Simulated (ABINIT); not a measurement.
# GaP (F-43m): G0W0 with and without spin-orbit coupling, part 2 of 2

Aim: spinor G0W0 for GaP (F-43m) beside the scalar-relativistic result.

ABINIT 10.8.3; PBE and many-body steps on it, plane waves. Known limits of the many-body steps: not at the basis limit; exchange with frozen shells missing; screening head approximate; no spin-orbit coupling in some runs; coarse k mesh.

So far. Step 4 (Scalar-relativistic): The gap on the mesh goes from 1.65 eV to 1.98 eV, a correction of +0.33 eV. Step 5 (Empty states on the mesh, 4×4×4 mesh, 78 bands): On this mesh the gap is 1.624 eV.

### Step 7. With spin-orbit coupling

This step: G0W0 on PBE with spin-orbit coupling, plane waves, norm-conserving pseudopotentials.

run.abi

```
acell 3*1.0 Angstrom
rprim 
  0.000000000000 2.725250000000 2.725250000000
  2.725250000000 0.000000000000 2.725250000000
  2.725250000000 2.725250000000 0.000000000000
ntypat 2
znucl 31 15
natom 2
typat 1 2
xred 
  0.000000000000 0.000000000000 0.000000000000
  0.250000000000 0.250000000000 0.250000000000
pp_dirpath "pseudos"
pseudos "Ga.upf, P.upf"
ecut 36
nspinor 2
ngkpt 4 4 4
nshiftk 1
shiftk 0 0 0
kptopt 1
chksymbreak 0
istwfk *1
occopt 1
irdwfk 1
optdriver 4
nband 72
gwcalctyp 0
ecutsigx 36
symsigma 0
nkptgw 2
kptgw 
  0.0000000000 0.0000000000 0.0000000000
  0.5000000000 0.5000000000 0.0000000000
bdgw 
  15 22
  15 22
ecuteps 3.6
irdscr 1
ppmodel 1
indata_prefix "in"
outdata_prefix "out"
tmpdata_prefix "tmp"
```

Started as:

```console
$ OMP_NUM_THREADS=1 mpirun -n 4 abinit run.abi > log
```

Numbers of over 12 decimals in the logs are rounded to 6 here.

What it wrote:

```text
.Version 10.8.3 of ABINIT. v10.8.2 released Aug 2026.

 Symmetries : space group F-4 3 m (#216); Bravais cF (face-center cubic)
[... echo of the input left out ...]
== DATASET  1 ==================================================================
-   mpi_nproc: 4, omp_nthreads: 1 (-1 if OMP is not activated)

--- !DatasetInfo
iteration_state: {dtset: 1, }
dimensions: {natom: 2, nkpt: 8, mband: 72, nsppol: 1, nspinor: 2, nspden: 1, mpw: 2832, }
cutoff_energies: {ecut:  36.0, pawecutdg:  -1.0, }
electrons: {nelect:   1.80000000E+01, charge:   0.00000000E+00, occopt:   1.00000000E+00, tsmear:   1.00000000E-02, }

 SIGMA: Calculation of the GW corrections

 Based on a program developped by R.W. Godby, V. Olevano, G. Onida, and L. Reining.
 Incorporated in ABINIT by V. Olevano, G.-M. Rignanese, and M. Torrent.
.Using double precision arithmetic ; gwpc =  8

[... cell and pseudopotentials left out ...]
--------------------------------------------------------------------------------

 ==== K-mesh for the wavefunctions ====
 Number of points in the irreducible wedge :     8
[... list of points left out ...]
 Together with 24 symmetry operations and time-reversal symmetry
 yields    64 points in the full Brillouin Zone.

 ==== Q-mesh for screening function ====
 Number of points in the irreducible wedge :     8
[... list of points left out ...]
 Together with 24 symmetry operations and time-reversal symmetry
 yields    64 points in the full Brillouin Zone.

 vcoul_init : cutoff-mode = AUXILIARY_FUNCTION
 q-points for optical limit:   1
     1)      0.000010    0.000020    0.000030
 setmesh: FFT mesh size selected  =    40x   40x   40
          total number of points  =        64000

 Number of electrons calculated from density =   18.0000; Expected =   18.0000
[...]
number of omega for Sigma on real axis              0
 max omega for Sigma on real axis  [eV]           0.00
 zcut for avoiding poles [eV]                     0.10

 EPSILON^-1 parameters (SCR file):
 dimension of the eps^-1 matrix on file             89
 dimension of the eps^-1 matrix used                89
 number of plane-waves for wavefunctions          2741
 number of bands                                    72
 number of q-points in IBZ                           8
 number of frequencies                               2
 number of real frequencies                          1
 number of imag frequencies                          1

 matrix elements of self-energy operator (all in [eV])

 Perturbative Calculation

--- !SelfEnergy_ee
iteration_state: {dtset: 1, }
kpoint     : [   0.000,    0.000,    0.000, ]
spin       : 1
KS_gap     :    1.791
QP_gap     :    2.352
Delta_QP_KS:    0.562
data: !SigmaeeData |
     Band     E0 <VxcDFT>   SigX SigC(E0)      Z dSigC/dE  Sig(E)    E-E0       E
       15   4.387 -12.827 -14.627   1.766   0.783  -0.278 -12.853  -0.026   4.361
       16   4.387 -12.827 -14.626   1.765   0.783  -0.278 -12.853  -0.026   4.361
       17   4.387 -12.827 -14.628   1.768   0.783  -0.278 -12.853  -0.026   4.361
[...]
--- !SelfEnergy_ee
iteration_state: {dtset: 1, }
kpoint     : [   0.500,    0.500,    0.000, ]
spin       : 1
KS_gap     :    4.324
QP_gap     :    5.076
Delta_QP_KS:    0.753
data: !SigmaeeData |
     Band     E0 <VxcDFT>   SigX SigC(E0)      Z dSigC/dE  Sig(E)    E-E0       E
[...]
21   6.181 -10.511  -6.390  -3.529   0.802  -0.247 -10.036   0.475   6.656
       22   6.181 -10.511  -6.390  -3.529   0.802  -0.247 -10.036   0.475   6.656

== END DATASET(S) ==============================================================
================================================================================

 -outvars: echo values of variables after computation  --------
           etotal      0.0000000000E+00
            nband          72
             nkpt           8
          spgroup         216
 [... the other variables as echoed above ...]

 Calculation completed.
```

The job ended after 31 s (4 MPI ranks of Arm Neoverse V2, shared host; peak memory 0.9 GiB; 2.1 min of CPU time).

This step gave:

```yaml
g0w0_gap_on_the_points_computed: 1.953 eV
starting_gap_on_the_mesh: 1.624 eV
k_of_the_valence_top: 0, 0, 0
k_of_the_conduction_bottom: 0.5, 0.5, 0
z_at_the_valence_top: 0.783
z_at_the_conduction_bottom: 0.808
least_direct_g0w0_gap_on_the_computed_points: 2.352 eV
```

Against G0W0 in ABINIT (4×4×4 mesh, 36 bands, screening to 98 eV, Godby-Needs plasmon pole), the gap moves by −0.028 eV.

### Step 8. The runs together

Times are wall times on 4 MPI ranks of Arm Neoverse V2, shared host, good to a factor of about two. A run's time includes the screening step that it read.

```tsv
run	mesh	bands	screening cutoff (eV)	DFT gap (eV)	gap on the mesh (eV)	direct (eV)	ε∞ used	time
scalar-relativistic	4×4×4	36	98	1.653	1.981	2.378	17.95	6.5 s
with spin-orbit coupling	4×4×4	72	98	1.624	1.953	2.352	17.92	54 s
```

### Step 9. What came out

| Item | Value |
| --- | --- |
| scalar-relativistic | 1.981 eV |
| with spin-orbit coupling | 1.953 eV |
| known limits | not at the basis limit; exchange with frozen shells missing; screening head approximate; no spin-orbit coupling in some runs; coarse k mesh |

With spin-orbit coupling: −0.028 eV against scalar-relativistic, −0.028 eV of it in the start. Against experiment, by with spin-orbit coupling: the gap of 1.95 eV lies −0.30 eV from the measured 2.25 ± 0.04 eV (indirect, 300 K, on Si, 2020). These are gaps on the mesh, at modest bands and cutoff. The calculation has static nuclei and no excitons; a measured gap holds zero-point and thermal motion, which mostly lowers it. Bands and cutoff are finite, so the gap is not at the basis limit. The miss can reach some tenths of an eV and take either sign; the mesh is an error of its own. In the G0W0 runs levels were corrected at 2 k points alone, so a gap called «on the mesh» is the least over those, and an edge elsewhere would be missed. The 4×4×4 mesh is coarse for this cell, which bears on the long-range parts of exchange and screening. The norm-conserving file of at least one element keeps a d shell over frozen s and p shells of the same row. Exchange with those shells is missing from the self-energy, an error of 0.3 to 0.9 eV in cases checked, whose sign depends on which edge lies on those atoms. The long-wavelength limit of the screening leaves out the non-local commutator, which shifts ε∞.

[Paths, hosts, dates, memory and timing lines, banners, echoed tables and standing remarks are left out of the program output.]

[Logs are printed without paths, hosts, clocks, repeated set-up lines and the standing remarks that a program may print on its own settings, such as how far it seeks lower states.]

[Runs of the session that timed out or met a known fault of the program may be left out.]

[Hosts, paths, dates, database ids (printed as entryN), source tags and the programs' standing remarks are cut or masked in the printed files.]

[G0W0 gaps are taken among the corrected bands and points alone; a level outside them can change the order at an edge.]

[Where the unnamed code stands beside ABINIT at settings called matched, ABINIT's density can come from a denser mesh and the files from another edition; pairs whose starting gaps differed by over 0.03 eV were left out, so agreement reads better than it is.]
